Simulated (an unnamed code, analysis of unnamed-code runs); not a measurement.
# LiF (Fm-3m):V_F-V_F (F2 centre), thermodynamic levels from a 64-atom cell

Aim: at which Fermi levels does V_F-V_F (F2 centre) in LiF (Fm-3m) change its charge? The model is a cell of 64 host atoms with 2 F taken out.

Program: the unnamed code. Level of theory: place-levels on r2SCAN runs: charge-transition levels and formation energies with image-charge correction and potential alignment at the atomic sites. Results are calculated unless marked as measured.

### 1. The structure

The cell holds 62 atoms: 32 Li and 30 F. Its edges and angles: a = 7.979 Å, b = 7.979 Å, c = 7.979 Å, α = 90.0°, β = 90.0°, γ = 90.0°. It derives from LiF (space group Fm-3m). Nearest the centre at fractional (0.250, 0.375, 0.375): Li11 at 1.41 Å, Li18 at 1.41 Å, Li32 at 2.44 Å, Li2 at 2.44 Å, F20 at 2.44 Å, Li24 at 2.44 Å, F13 at 2.44 Å, F44 at 2.44 Å.

Coordinates:

```xyz
62
Lattice="7.9793 0.0000 0.0000 0.0000 7.9793 0.0000 0.0000 0.0000 7.9793" Properties=species:S:1:pos:R:3 pbc="T T T"
Li    0.0000    0.0000    0.0000
Li    0.0000    1.9948    1.9948
Li    1.9948    0.0000    1.9948
Li    1.9948    1.9948    0.0000
F     0.0000    0.0000    1.9948
F     0.0000    1.9948    0.0000
F     1.9948    0.0000    0.0000
Li    0.0000    0.0000    3.9896
Li    0.0000    1.9948    5.9845
Li    1.9948    0.0000    5.9845
Li    1.9948    1.9948    3.9896
F     0.0000    0.0000    5.9845
F     0.0000    1.9948    3.9896
F     1.9948    0.0000    3.9896
F     1.9948    1.9948    5.9845
Li    0.0000    3.9896    0.0000
Li    0.0000    5.9845    1.9948
Li    1.9948    3.9896    1.9948
Li    1.9948    5.9845    0.0000
F     0.0000    3.9896    1.9948
F     0.0000    5.9845    0.0000
F     1.9948    3.9896    0.0000
F     1.9948    5.9845    1.9948
Li    0.0000    3.9896    3.9896
Li    0.0000    5.9845    5.9845
Li    1.9948    3.9896    5.9845
Li    1.9948    5.9845    3.9896
F     0.0000    3.9896    5.9845
F     0.0000    5.9845    3.9896
F     1.9948    5.9845    5.9845
Li    3.9896    0.0000    0.0000
Li    3.9896    1.9948    1.9948
Li    5.9845    0.0000    1.9948
Li    5.9845    1.9948    0.0000
F     3.9896    0.0000    1.9948
F     3.9896    1.9948    0.0000
F     5.9845    0.0000    0.0000
F     5.9845    1.9948    1.9948
Li    3.9896    0.0000    3.9896
Li    3.9896    1.9948    5.9845
Li    5.9845    0.0000    5.9845
Li    5.9845    1.9948    3.9896
F     3.9896    0.0000    5.9845
F     3.9896    1.9948    3.9896
F     5.9845    0.0000    3.9896
F     5.9845    1.9948    5.9845
Li    3.9896    3.9896    0.0000
Li    3.9896    5.9845    1.9948
Li    5.9845    3.9896    1.9948
Li    5.9845    5.9845    0.0000
F     3.9896    3.9896    1.9948
F     3.9896    5.9845    0.0000
F     5.9845    3.9896    0.0000
F     5.9845    5.9845    1.9948
Li    3.9896    3.9896    3.9896
Li    3.9896    5.9845    5.9845
Li    5.9845    3.9896    5.9845
Li    5.9845    5.9845    3.9896
F     3.9896    3.9896    5.9845
F     3.9896    5.9845    3.9896
F     5.9845    3.9896    3.9896
F     5.9845    5.9845    5.9845
```

The host's dielectric constants go in as inputs: 2.09 for the electrons alone, 9.00 with the ions, computed on the host (DFPT, PBEsol, on the r2SCAN cell), and a cell off the functional's own equilibrium shifts the ionic part.

The cell's shortest repeat is 8.0 Å.

### 2. Charge states

Levels follow from differences of total energies between charge states, each relaxed by itself.

Each atom starts 0.05 Å or so off its site in a random direction: a symmetric start keeps its symmetry, and would miss off-centre moves and Jahn–Teller distortions. Forces are taken at the zone centre alone. The cell holds 1 electron fewer than the neutral one, with a uniform background that keeps it neutral on the whole. The electron count is odd, so at least one spin is unpaired; this run locks the moment at 1 μB.

The sampling was tested on the host first: at the k-points planned (1x1x1 Gamma-centred) its energy lies 0.003 eV an atom from the dense-mesh value, under the bound of 0.02 eV set for this test; that bounds the host's error, not the defect's.

One state's input; the others differ in charge, spin, start and seed, and in occupations where the table says so.

File qp1_M1.relax_smeared/input.yaml:

```yaml
crystal:
  lattice:
    - [3.98963446, 0.0, 0.0]
    - [0.0, 3.98963446, 0.0]
    - [0.0, 0.0, 3.98963446]
  atoms:
    - { symbol: Li, position: [0.0, 0.0, 0.0] }
    - { symbol: Li, position: [0.0, 0.5, 0.5] }
    - { symbol: Li, position: [0.5, 0.0, 0.5] }
    - { symbol: Li, position: [0.5, 0.5, 0.0] }
    - { symbol: F, position: [0.0, 0.0, 0.5] }
    - { symbol: F, position: [0.0, 0.5, 0.0] }
    - { symbol: F, position: [0.5, 0.0, 0.0] }
    - { symbol: F, position: [0.5, 0.5, 0.5] }
  supercell: [2, 2, 2]
  defects: [{ vacancy: 30 }, { vacancy: 7 }]
total_charge: 1
basis:
  ecutwfc: 500
  xc_grid: 2
hamiltonian:
  xc: r2scan
kpoints:
  mp_grid: { grid: [1, 1, 1] }
magnetization:
  spin_polarized: true
  initial_magnetization: 1
  spin_locking: { lock_magnetization: hard }
scf:
  occupations: { method: fermi_dirac, width: 0.01 }
  max_iter: 100
output:
  forces: true
  charged_corrections:
    epsilon: 2.09
    static_epsilon: 9.0
    defect_position: [0.25, 0.375, 0.375]
relax:
  f_tol: 0.01
  max_steps: 80
  random_displacement: { amplitude: 0.05, seed: 4208 }
checkpoint:
  write: "../qp1_M1.relax_smeared.run"
  compress: false
  write_wavefunctions: true
  write_every: 100000
```

Command:

```bash
> dft run input.yaml --threads 4 --pin off --max-ram 14131MiB --backend cpu --events-out ev --progress --plain --runs-dir out
```

The run of this state that the levels use, under r2SCAN:

File qp1_M1.point/input.yaml:

```yaml
crystal:
  checkpoint: "../qp1_M1.relax_smeared.run"
  host: checkpoint
total_charge: 1
basis:
  ecutwfc: 500
  xc_grid: 2
hamiltonian:
  xc: r2scan
kpoints:
  mp_grid: { grid: [1, 1, 1] }
magnetization:
  spin_polarized: true
  initial_magnetization: 1
  spin_locking: { lock_magnetization: hard }
scf:
  occupations: { method: fermi_dirac, width: 0.01 }
  max_iter: 100
output:
  forces: true
  eigenvalues: true
  charged_corrections:
    epsilon: 2.09
    static_epsilon: 9.0
    defect_position: [0.25, 0.375, 0.375]
  eigenstates: { localisation: true }
  populations: true
  efg: {}
  band_densities: [{ bands: [v1, v1] }, { bands: [c1, c1] }]
  write_density: true
  write_potential: true
  volumetric_format: npy
checkpoint:
  read: "../qp1_M1.relax_smeared.run"
  write: "../qp1_M1.point.run"
  compress: false
  write_wavefunctions: false
  write_every: 100000
```

Relaxations under r2SCAN at the zone centre alone; times on 4 threads of Arm Neoverse V1, shared host:

| charge | moment (μB) | occupations | outcome | steps | largest displacement against the far atoms (Å) | time |
| --- | --- | --- | --- | --- | --- | --- |
| 0 | 0 | fermi-dirac | converged | 6 | 0.13 | 43 s |
| 0 | 2 | fermi-dirac | converged | 4 | 0.05 | 72 s |
| +1 | 1 | fermi-dirac | converged | 5 | 0.17 | 1.7 min |
| +2 | 0 | fermi-dirac | converged | 5 | 0.31 | 36 s |

Single points under r2SCAN at the zone centre alone; times on 4 threads of Arm Neoverse V1, shared host:

```
charge  moment (μB)  occupations    outcome   time
     0            0  fermi-dirac  converged  4.8 s
     0            2  fermi-dirac  converged   24 s
    +1            1  fermi-dirac  converged   24 s
    +2            0  fermi-dirac  converged  4.8 s
```

Distances (Å) from the ideal centre to the nearest atoms after relaxation with r2SCAN:

```csv
charge,moment (μB),1.,2.,3.,4.,5.,6.
0,0,Li 1.53,Li 1.54,Li 2.42,Li 2.43,Li 2.43,Li 2.44
0,2,Li 1.45,Li 1.46,F 2.46,F 2.46,F 2.46,F 2.47
+1,1,Li 1.58,Li 1.58,F 2.45,F 2.45,F 2.46,F 2.46
+2,0,Li 1.71,Li 1.72,F 2.27,F 2.27,F 2.27,F 2.28
```

### 3. Levels against the band edges, r2SCAN

A charged cell interacts with its images and the background, and its potential has another zero than the host's. place-levels removes the first by a point-charge model, screened by the static dielectric constant since the ions have relaxed around the charge, and the second by comparing potentials at atoms far from the defect.

The host is a run of the defect-free crystal in the same cutoffs, grids and k-points, so that basis and sampling errors cancel in part in the differences. The host is run in a cell of 8 atoms on a matching mesh. Its band edges are searched through the zone by a band path, so the gap is smaller than, or equal to, that on the mesh. Chemical potentials are energies per atom of F (F2 molecule), run with the same functional and cutoff.

File levels.point.yaml:

```yaml
host:
  run: host.point.run
states: [q0.point.run, q0_M2.point.run, qp1_M1.point.run, qp2.point.run]
geometry_from:
  q0.point.run: q0.relax_smeared.run
  q0_M2.point.run: q0_M2.relax_smeared.run
  qp1_M1.point.run: qp1_M1.relax_smeared.run
  qp2.point.run: qp2.relax_smeared.run
chemical_potentials:
  F:
    energy: -806.855705
    dataset: <sha256 of the dataset>
epsilon: 2.09
static_epsilon: 9.0
vertical:
  - { from: qp1_M1.point.run, to: qp1_M1.point_neutral.run }
  - { from: qp2.point.run, to: qp2.point_neutral.run }
```

Command:

```bash
> dft place-levels levels.point.yaml -- --threads 4 --pin off --max-ram 14131MiB
```

Numbers of over 12 decimals in the logs are rounded to 6 here.

The program printed:

```text
[... repeated set-up lines and file paths are left out, and long positions are rounded to six places ...]
(+2/+1) 5.724 eV above the valence edge, 4.602 eV under the conduction edge
(+1/0) 6.841 eV above the valence edge, 3.485 eV under the conduction edge
formation energy of charge +2: +2.297 eV with the Fermi level at the valence edge
formation energy of charge +1: +8.021 eV with the Fermi level at the valence edge
formation energy of charge 0: +14.863 eV with the Fermi level at the valence edge
vertical +1 to 0: no energy, since no alignment is typed
  the change from vertical[0].from (qp1_M1.point.run) to vertical[0].to (qp1_M1.point_neutral.run): by its potential at epsilon 2.09 it stands at 0.249 0.375 0.375, with an rms radius of about 2.0 Å (0.9 1.3 1.3 Å across the planes of the cell's vectors); [...]
vertical +2 to 0: no energy, since no alignment is typed
  the change from vertical[1].from (qp2.point.run) to vertical[1].to (qp2.point_neutral.run): by its potential at epsilon 2.09 it stands at 0.250 0.375 0.375, with an rms radius of about 2.2 Å (1.0 1.4 1.4 Å across the planes of the cell's vectors); [...]
  edges by r2scan, gap 10.327 eV; the host is sampled to repeats of 7.98 Å
  the defect's cells are sampled to repeats of 7.98 Å, like sampling
  charge +2: -30971.6244 eV with its correction of +0.438 eV, at epsilon 9, aligned at sites: -0.3501 eV, mean over 28 atomic sites at or beyond 3.99 Å from the defect at [0.2500, 0.3750, 0.3750], with +0.000000 for the charge's moments and without +0.000000; [...]
  charge +1: -30965.2920 eV with its correction of -0.049 eV, at epsilon 9, aligned at sites: -0.3331 eV, mean over 28 atomic sites at or beyond 3.99 Å from the defect at [0.2500, 0.3750, 0.3750], with +0.000000 for the charge's moments and without +0.000000; [...]
  charge 0: +0.000 eV for its dipole among its images, +0.000 omitted
  charge 0: states[1] (q0_M2.point.run) stands 0.050 eV higher, with a moment of 2.00 μB against 0.00
  of states[3] (qp2.point.run): it parts from the run that its charge is read beside by 2 carriers, of which the mean alone is read, by its potential at epsilon 2.09, taken for that of held ions (one typed too small widens it): that is narrow, but one of them [...]
  of states[2] (qp1_M1.point.run): its only k-point is the zone centre, where a defect's energies can be off by tenths of an eV or more: see "From the zone centre to a mesh" in the quickstart; stability_check_not_made
  of states[0] (q0.point.run): its only k-point is the zone centre, where a defect's energies can be off by tenths of an eV or more: see "From the zone centre to a mesh" in the quickstart; [...]
  of states[1] (q0_M2.point.run): its only k-point is the zone centre, where a defect's energies can be off by tenths of an eV or more: see "From the zone centre to a mesh" in the quickstart; stability_check_not_made
  of vertical[0].from (qp1_M1.point.run): its only k-point is the zone centre, where a defect's energies can be off by tenths of an eV or more: see "From the zone centre to a mesh" in the quickstart; stability_check_not_made
  of vertical[0].to (qp1_M1.point_neutral.run): its only k-point is the zone centre, where a defect's energies can be off by tenths of an eV or more: see "From the zone centre to a mesh" in the quickstart
  of vertical[1].from (qp2.point.run): its only k-point is the zone centre, where a defect's energies can be off by tenths of an eV or more: see "From the zone centre to a mesh" in the quickstart; [...]
  of vertical[1].to (qp2.point_neutral.run): its only k-point is the zone centre, where a defect's energies can be off by tenths of an eV or more: see "From the zone centre to a mesh" in the quickstart
```

The job ended after 0.45 s (4 threads of Arm Neoverse V1, shared host).

Levels between the charges placed, in eV above the valence top:

```csv
,gap (eV),(+2/+1),(+1/0)
r2SCAN,10.33,5.72,6.84
```

Corrections by state:

```
charge  moment (μB)  image terms and alignment (eV)  band filling (eV)  ε used  over the lowest of its charge, as the program ranks them, band filling apart (eV)
    +2          0.0                           0.438                  -    9.00                                                                              0.000
    +1          1.0                          -0.049                  -    9.00                                                                              0.000
     0          0.0                           0.000                  -       -                                                                              0.000
     0          2.0                           0.000                  -       -                                                                              0.050
```

The charged structures listed were also run neutral, and place-levels reads from each pair, by the potential or the spins, how wide the charge is by which they differ; that can be the carrier of either run.

```
charge  rms radius (Å)  spread where it is widest against the cell (Å)  wide from (Å)  reading
    +2             2.2                                            1.38           1.38   narrow
    +1             2.0                                            1.28           1.38   narrow
```

The neutral runs of these pairs need not share the spin of the lowest neutral state, and very wide values only mean spread over the cell.

From the program's caveats on the states, each cut to its opening words:

- charge +2: it parts from the run that its charge is read beside by 2 carriers, of which the mean alone is read, by its potential at epsilon 2.09, taken for that of held [...]
- charge +2, +1 (1 μB), 0, 0 (2 μB): its only k-point is the zone centre, where a defect's energies can be off by tenths of an eV or more
- charge +1 (1 μB), 0 (2 μB): flagged: stability check not made
- charge 0: its displacements don't fall off away from the defect: farther atoms stand 0.027 Å off the host's places

The host's formation energy from the elements is -3.172 eV per atom; it sets how far the chemical potentials can move.

Limit set by the element alone; other compounds of these elements are not counted. Chemical potentials from the elements' reference states: F 0.00 eV, Li -6.34 eV. Formation energy by charge state (F-rich; gap 10.33 eV):

```
charge  at valence top (eV)  at conduction bottom (eV)  correction included (eV)
    +2                 2.30                      22.95                      0.44
    +1                 8.02                      18.35                     -0.05
     0                14.86                      14.86                      0.00
```

(Fermi level (eV), lowest formation energy (eV)): (0.00, 2.30), (0.94, 4.17), (1.88, 6.05), (2.81, 7.92), (3.75, 9.80), (4.69, 11.68), (5.64, 13.57), (6.57, 14.60), (7.51, 14.86), (8.45, 14.86), (9.39, 14.86), (10.33, 14.86)

Limit set by the element alone; other compounds of these elements are not counted. Chemical potentials from the elements' reference states: Li 0.00 eV, F -6.34 eV. Formation energies (Li-rich), with the Fermi level at the valence top and at the conduction bottom (gap 10.33 eV):

| charge | at valence top (eV) | at conduction bottom (eV) | correction included (eV) |
| --- | --- | --- | --- |
| +2 | -10.39 | 10.26 | 0.44 |
| +1 | -4.67 | 5.66 | -0.05 |
| 0 | 2.18 | 2.18 | 0.00 |

Fermi level (eV), lowest formation energy (eV) and a bar from the least value:
```
     0.00     -10.39 
     0.94      -8.51 ####
     1.88      -6.64 #########
     2.81      -4.76 #############
     3.75      -2.89 ##################
     4.69      -1.01 ######################
     5.64       0.88 ###########################
     6.57       1.91 #############################
     7.51       2.18 ##############################
     8.45       2.18 ##############################
     9.39       2.18 ##############################
    10.33       2.18 ##############################
```

### 4. What a wrong or other choice does

A choice is tested by changing it alone.

levels.try0.yaml is levels.point.yaml with these lines changed:

```diff
-epsilon: 2.09
-static_epsilon: 9.0
+epsilon: 500.0
+static_epsilon: 500.0
```

Command:

```bash
> dft place-levels levels.try0.yaml -- --threads 4 --pin off --max-ram 14131MiB
```

The program printed:

```text
(+2/+1) 6.253 eV above the valence edge, 4.074 eV under the conduction edge
(+1/0) 7.017 eV above the valence edge, 3.309 eV under the conduction edge
formation energy of charge +2: +1.593 eV with the Fermi level at the valence edge
formation energy of charge +1: +7.845 eV with the Fermi level at the valence edge
formation energy of charge 0: +14.863 eV with the Fermi level at the valence edge
vertical +1 to 0: no energy, since no alignment is typed
vertical +2 to 0: no energy, since no alignment is typed
  edges by r2scan, gap 10.327 eV; the host is sampled to repeats of 7.98 Å
[... the lines on each state left out ...]
```

The job ended after 0.6 s (4 threads of Arm Neoverse V1, shared host).

The change: a very large dielectric constant, which removes the point-charge term and changes the alignment.

Levels in eV above the valence top; the changed ones are not the defect's:

```csv
,gap (eV),(+2/+1),(+1/0)
changed,10.33,6.25,7.02
as set up,10.33,5.72,6.84
```

The largest shift is 0.53 eV.

### 5. Summary of results

```yaml
gap_of_the_host: 10.33 eV (r2SCAN)
level_plus_2_plus_1: 5.72 eV above the valence top
level_plus_1_over_0: 6.84 eV above the valence top
lowest_of_the_charges_placed_just_above_the_valence_top_0p02_ev: +2
lowest_of_the_charges_placed_just_below_the_conduction_bottom_0p02_ev: 0
lowest_formation_energy_at_mid_gap_of_the_charges_run_f_rich: 12.62 eV
lowest_formation_energy_at_mid_gap_of_the_charges_run_li_rich: -0.06 eV
```

**Reading.** Of the charges placed (0, +1 and +2), the lowest changes at 5.72 eV (+2/+1) and 6.84 eV (+1/0) above the valence top, in a gap of 10.33 eV. Charges above +2 and below 0 were not placed, so these runs say nothing of levels that involve them. States placed: +2 at 0 μB; +1 at 1 μB; 0 at 0 μB and 2 μB. Other spin states or structures, where not listed, weren't placed. Limits: sampling at the zone centre alone can move energies of charged and open-shell states by tenths of an eV or more in cells of this size; the images are only 8.0 Å apart; r2SCAN makes the gap too small and tends to spread out bound carriers; where a gas molecule sets a chemical potential or the host's formation energy, its binding is uncorrected.

[Logs are printed without paths, hosts, clocks, repeated set-up lines and the standing remarks that a program may print on its own settings, such as how far it seeks lower states.]

[Hosts, paths, dates, database ids (printed as entryN), source tags and the programs' standing remarks are cut or masked in the printed files.]

[Where a table of states has a column of steps, it counts the stored structures, which are thinned; the runs took as many ionic steps or more.]

[A defect's name tells the site on which it was built; relaxed atoms can leave that site.]

[For some hosts the program warned that the k-mesh of the response run may be too coarse for force constants and the static dielectric constant; such warnings are not shown here.]
